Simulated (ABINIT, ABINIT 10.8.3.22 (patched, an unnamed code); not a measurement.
# KMgF3 (Pm-3m): one start, several treatments of the self-energy

Aim: compare treatments of exchange, screening and correlation for the gap of KMgF3 (Pm-3m).

Main program and level: ABINIT 10.8.3.22 (patched build); PBE and many-body steps on it, plane waves.

Most raw output is cut from this account.

## (1) The starting structure

The structure is cubic, space group Pm-3m (No. 221). The conventional cell has a = 3.986 Å, b = 3.986 Å, c = 3.986 Å, α = 90.00°, β = 90.00°, γ = 90.00°. Nearest to K lie 12 F at 2.82 Å. Nearest to Mg lie 6 F at 1.99 Å. Nearest to F lie 2 Mg at 1.99 Å and 4 K at 2.82 Å. Farther neighbours and most contacts between anions are not listed.

The cell and positions come from the Crystallography Open Database and are kept as given unless a step says otherwise.

## (2) Empty states on the mesh, 2×2×2 mesh, 134 bands

This step: ABINIT 10.8.3.22 (patched build); DFT, PBE, plane waves, norm-conserving pseudopotentials.

The sums over transitions need many empty states on a uniform mesh; this step solves for them.

run.abi

```
acell 3*1.0 Angstrom
rprim 
  3.985900000000 0.000000000000 0.000000000000
  0.000000000000 3.985900000000 0.000000000000
  0.000000000000 0.000000000000 3.985900000000
ntypat 3
znucl 19 12 9
natom 5
typat 1 2 3 3 3
xred 
  0.500000000000 0.500000000000 0.500000000000
  0.000000000000 0.000000000000 0.000000000000
  0.500000000000 0.000000000000 0.000000000000
  0.000000000000 0.500000000000 0.000000000000
  0.000000000000 0.000000000000 0.500000000000
pp_dirpath "pseudos"
pseudos "K.upf, Mg.upf, F.upf"
ecut 38
ngkpt 2 2 2
nshiftk 1
shiftk 0 0 0
kptopt 1
chksymbreak 0
iscf -2
irdden 1
istwfk *1
nband 134
nbdbuf 12
tolwfr 1e-09
nstep 60
prtvol 0
indata_prefix "in"
outdata_prefix "out"
tmpdata_prefix "tmp"
```

Command:

```sh
abinit run.abi > log
```

The job ended after 67 s (1 MPI rank of Arm Neoverse V2, shared host; peak memory 0.11 GiB).

Numbers from this step:

| Quantity | Value |
| --- | --- |
| gap | 7.354 eV |
| k of the valence top | 0.5, 0.5, 0.5 |
| k of the conduction bottom | 0, 0, 0 |
| least direct gap | 7.679 eV |
| k points computed | 4 |
| lowest point of the top converged band, above the valence top | 75.4994 eV |

On this mesh the gap is 7.354 eV.

The density comes from a self-consistent run that is not shown.

## (3) Screening, 2×2×2 mesh, 61 bands, screening to 114.3 eV

The RPA dielectric matrix is built and inverted for each q.

This step: RPA screening on PBE, plane waves, norm-conserving pseudopotentials.

Changes to run.abi since step 2:

```diff
@@ -23,10 +23,11 @@
 chksymbreak 0
-iscf -2
-irdden 1
 istwfk *1
-nband 134
-nbdbuf 12
-tolwfr 1e-09
-nstep 60
-prtvol 0
+occopt 1
+irdwfk 1
+optdriver 3
+nband 61
+ecuteps 4.2
+inclvkb 2
+awtr 1
+symchi 1
 indata_prefix "in"
```

Command:

```sh
abinit run.abi > log
```

It took 14 s on 1 MPI rank; peak memory 0.21 GiB.

This step gave:

```yaml
eps_infinity_with_local_fields_on_this_mesh_along_the_program_s_q_direction: 2.015
the_same_without_local_fields: 2.149
plasma_frequency: 29.51 eV
plane_waves_in_the_screening_matrix: 179
```

Local fields lower ε∞ by 6 %. On a Γ-centred mesh this coarse the value itself is usually too large, while a short band sum pulls it down.

## (4) G0W0, Godby-Needs plasmon pole

The self-energy is evaluated for the states that the input lists, and the levels follow from it, in one-shot runs by the linearised quasiparticle equation.

This step: G0W0 on PBE, plane waves, norm-conserving pseudopotentials.

Changes to run.abi since step 3:

```diff
@@ -26,8 +26,17 @@
 irdwfk 1
-optdriver 3
+optdriver 4
 nband 61
+gwcalctyp 0
+ecutsigx 38
+symsigma 1
+nkptgw 2
+kptgw 
+  0.5000000000 0.5000000000 0.5000000000
+  0.0000000000 0.0000000000 0.0000000000
+bdgw 
+  18 23
+  18 23
 ecuteps 4.2
-inclvkb 2
-awtr 1
-symchi 1
+irdscr 1
+ppmodel 1
 indata_prefix "in"
```

Command:

```sh
abinit run.abi > log
```

Run time: 7.1 s. Hardware: 1 MPI rank; peak memory 0.26 GiB.

This step gave:

```
G0W0 gap on the points computed              : 11.13 eV
starting gap on the mesh                     : 7.354 eV
k of the valence top                         : 0.5, 0.5, 0.5
k of the conduction bottom                   : 0, 0, 0
Z at the valence top                         : 0.829
Z at the conduction bottom                   : 0.899
least direct G0W0 gap on the computed points : 11.50 eV
```

The gap on the mesh goes from 7.35 eV to 11.13 eV, a correction of +3.78 eV.

## (5) G0W0, Hybertsen-Louie plasmon pole

Changes to run.abi since step 4:

```diff
@@ -40,3 +40,3 @@
 irdscr 1
-ppmodel 1
+ppmodel 2
 indata_prefix "in"
```

Command:

```sh
abinit run.abi > log
```

It took 7 s on 1 MPI rank; peak memory 0.26 GiB.

Numbers from this step:

| Quantity | Value |
| --- | --- |
| G0W0 gap on the points computed | 11.66 eV |
| starting gap on the mesh | 7.354 eV |
| k of the valence top | 0.5, 0.5, 0.5 |
| k of the conduction bottom | 0, 0, 0 |
| Z at the valence top | 0.899 |
| Z at the conduction bottom | 0.932 |
| least direct G0W0 gap on the computed points | 11.99 eV |

Against G0W0 in ABINIT (2×2×2 mesh, 61 bands, screening to 114.3 eV, Godby-Needs plasmon pole), the gap moves by +0.526 eV.

## (6) G0W0, von der Linden-Horsch plasmon pole

Changes to run.abi since step 5:

```diff
@@ -40,3 +40,3 @@
 irdscr 1
-ppmodel 2
+ppmodel 3
 indata_prefix "in"
```

Command:

```sh
abinit run.abi > log
```

Run time: 4.8 s. Hardware: 1 MPI rank; peak memory 0.26 GiB.

This step gave:

```
G0W0 gap on the points computed              : 11.28 eV
starting gap on the mesh                     : 7.354 eV
k of the valence top                         : 0.5, 0.5, 0.5
k of the conduction bottom                   : 0, 0, 0
least direct G0W0 gap on the computed points : 11.65 eV
```

Against G0W0 in ABINIT (2×2×2 mesh, 61 bands, screening to 114.3 eV, Godby-Needs plasmon pole), the gap moves by +0.148 eV.

## (7) One-shot COHSEX

This step: one-shot COHSEX on PBE, plane waves, norm-conserving pseudopotentials.

Changes to run.abi since step 6:

```diff
@@ -28,3 +28,3 @@
 nband 61
-gwcalctyp 0
+gwcalctyp 7
 ecutsigx 38
@@ -40,3 +40,2 @@
 irdscr 1
-ppmodel 3
 indata_prefix "in"
```

Command:

```sh
abinit run.abi > log
```

Run time: 3.6 s. Hardware: 1 MPI rank; peak memory 0.26 GiB.

This step gave:

```
quasiparticle gap on the points computed              : 12.34 eV
starting gap on the mesh                              : 7.354 eV
k of the valence top                                  : 0.5, 0.5, 0.5
k of the conduction bottom                            : 0, 0, 0
least direct quasiparticle gap on the computed points : 12.71 eV
```

Against G0W0 in ABINIT (2×2×2 mesh, 61 bands, screening to 114.3 eV, Godby-Needs plasmon pole), the gap moves by +1.208 eV.

## (8) One-shot Hartree-Fock

This step: one-shot Hartree-Fock on PBE, plane waves, norm-conserving pseudopotentials.

Changes to run.abi since step 7:

```diff
@@ -27,4 +27,4 @@
 optdriver 4
-nband 61
-gwcalctyp 7
+nband 24
+gwcalctyp 5
 ecutsigx 38
@@ -38,4 +38,4 @@
   18 23
-ecuteps 4.2
-irdscr 1
+ixc_sigma 40
+fftgw 31
 indata_prefix "in"
```

Command:

```sh
abinit run.abi > log
```

Run time: 3.3 s. Hardware: 1 MPI rank; peak memory 0.24 GiB.

Numbers from this step:

```
quasiparticle gap on the points computed              : 19.41 eV
starting gap on the mesh                              : 7.354 eV
k of the valence top                                  : 0.5, 0.5, 0.5
k of the conduction bottom                            : 0, 0, 0
least direct quasiparticle gap on the computed points : 19.68 eV
```

Against G0W0 in ABINIT (2×2×2 mesh, 61 bands, screening to 114.3 eV, Godby-Needs plasmon pole), the gap moves by +8.283 eV.

## (9) Screening, 2×2×2 mesh, 61 bands, screening to 114.3 eV

This step: RPA screening on PBE, plane waves, norm-conserving pseudopotentials.

Changes to run.abi since step 8:

```diff
@@ -26,16 +26,14 @@
 irdwfk 1
-optdriver 4
-nband 24
-gwcalctyp 5
-ecutsigx 38
-symsigma 1
-nkptgw 2
-kptgw 
-  0.5000000000 0.5000000000 0.5000000000
-  0.0000000000 0.0000000000 0.0000000000
-bdgw 
-  18 23
-  18 23
-ixc_sigma 40
-fftgw 31
+optdriver 3
+nband 61
+ecuteps 4.2
+inclvkb 2
+awtr 1
+symchi 1
+gwcalctyp 2
+nfreqre 16
+freqremax 40 eV
+nfreqim 8
+spmeth 1
+nomegasf 120
 indata_prefix "in"
```

Command:

```sh
abinit run.abi > log
```

Wall time 16 s (1 MPI rank); peak memory 0.26 GiB.

Numbers from this step:

```yaml
eps_infinity_with_local_fields_on_this_mesh_along_the_program_s_q_direction: 2.016
the_same_without_local_fields: 2.151
plasma_frequency: 29.51 eV
plane_waves_in_the_screening_matrix: 179
```

## (10) G0W0, contour deformation

This step: G0W0 on PBE, plane waves, norm-conserving pseudopotentials.

Changes to run.abi since step 9:

```diff
@@ -26,14 +26,16 @@
 irdwfk 1
-optdriver 3
+optdriver 4
 nband 61
+gwcalctyp 2
+ecutsigx 38
+symsigma 1
+nkptgw 2
+kptgw 
+  0.5000000000 0.5000000000 0.5000000000
+  0.0000000000 0.0000000000 0.0000000000
+bdgw 
+  18 23
+  18 23
 ecuteps 4.2
-inclvkb 2
-awtr 1
-symchi 1
-gwcalctyp 2
-nfreqre 16
-freqremax 40 eV
-nfreqim 8
-spmeth 1
-nomegasf 120
+irdscr 1
 indata_prefix "in"
```

Command:

```sh
abinit run.abi > log
```

Elapsed: 6.3 s, on 1 MPI rank; peak memory 0.3 GiB.

Numbers from this step:

- G0W0 gap on the points computed: 11.11 eV
- starting gap on the mesh: 7.354 eV
- k of the valence top: 0.5, 0.5, 0.5
- k of the conduction bottom: 0, 0, 0
- least direct G0W0 gap on the computed points: 11.47 eV

Against G0W0 in ABINIT (2×2×2 mesh, 61 bands, screening to 114.3 eV, Godby-Needs plasmon pole), the gap moves by −0.021 eV.

## (11) Side by side

Times are wall times on 1 MPI rank of Arm Neoverse V2, shared host, good to a factor of about two. A run's time includes the screening step that it read.

| run | mesh | bands | screening cutoff (eV) | DFT gap (eV) | gap on the mesh (eV) | direct (eV) | ε∞ used | time |
| --- | --- | --- | --- | --- | --- | --- | --- | --- |
| G0W0, Godby-Needs plasmon pole | 2×2×2 | 61 | 114.3 | 7.354 | 11.131 | 11.495 | 2.01 | 21 s |
| G0W0, Hybertsen-Louie plasmon pole | 2×2×2 | 61 | 114.3 | 7.354 | 11.657 | 11.992 | 2.01 | 21 s |
| G0W0, von der Linden-Horsch plasmon pole | 2×2×2 | 61 | 114.3 | 7.354 | 11.279 | 11.652 | 2.01 | 19 s |
| one-shot COHSEX | 2×2×2 | 61 | 114.3 | 7.354 | 12.339 | 12.711 | 2.01 | 17 s |
| one-shot Hartree-Fock | 2×2×2 | - | - | 7.354 | 19.414 | 19.678 | - | 3.3 s |
| G0W0, contour deformation | 2×2×2 | 61 | 114.3 | 7.354 | 11.110 | 11.473 | 2.02 | 22 s |

## (12) Outcome

| Item | Value |
| --- | --- |
| G0W0, Godby-Needs plasmon pole | 11.131 eV |
| G0W0, Hybertsen-Louie plasmon pole | 11.657 eV |
| G0W0, von der Linden-Horsch plasmon pole | 11.279 eV |
| one-shot COHSEX | 12.339 eV |
| one-shot Hartree-Fock | 19.414 eV |
| G0W0, contour deformation | 11.110 eV |
| known limits | not at the basis limit; coarse k mesh |

What this shows: G0W0, Hybertsen-Louie plasmon pole: +0.526 eV against G0W0, Godby-Needs plasmon pole. G0W0, von der Linden-Horsch plasmon pole: +0.148 eV against G0W0, Godby-Needs plasmon pole. One-shot COHSEX: +1.208 eV against G0W0, Godby-Needs plasmon pole. One-shot Hartree-Fock: +8.283 eV against G0W0, Godby-Needs plasmon pole. G0W0, contour deformation: −0.021 eV against G0W0, Godby-Needs plasmon pole. Bare exchange alone opens the gap to 19.41 eV; against G0W0, correlation takes back 8.28 eV. Static COHSEX lies above G0W0: it lacks the factor Z and overstates the Coulomb hole of the filled states. Bands and cutoff are finite, so the gap is not at the basis limit. The miss can reach some tenths of an eV and take either sign; the mesh is an error of its own. In the G0W0 runs levels were corrected at 2 k points alone, so a gap called «on the mesh» is the least over those, and an edge elsewhere would be missed. The 2×2×2 mesh is coarse for this cell, which bears on the long-range parts of exchange and screening. This is the ideal cubic cell; many perovskites, halides above all, are cubic only on average, and local tilts or off-centring can widen the gap.

[Paths, hosts, dates, memory and timing lines, banners, echoed tables and standing remarks are left out of the program output.]

[Logs are printed without paths, hosts, clocks, repeated set-up lines and the standing remarks that a program may print on its own settings, such as how far it seeks lower states.]

[Runs of the session that timed out or met a known fault of the program may be left out.]

[Hosts, paths, dates, database ids (printed as entryN), source tags and the programs' standing remarks are cut or masked in the printed files.]

[G0W0 gaps are taken among the corrected bands and points alone; a level outside them can change the order at an edge.]

[Where the unnamed code stands beside ABINIT at settings called matched, ABINIT's density can come from a denser mesh and the files from another edition; pairs whose starting gaps differed by over 0.03 eV were left out, so agreement reads better than it is.]
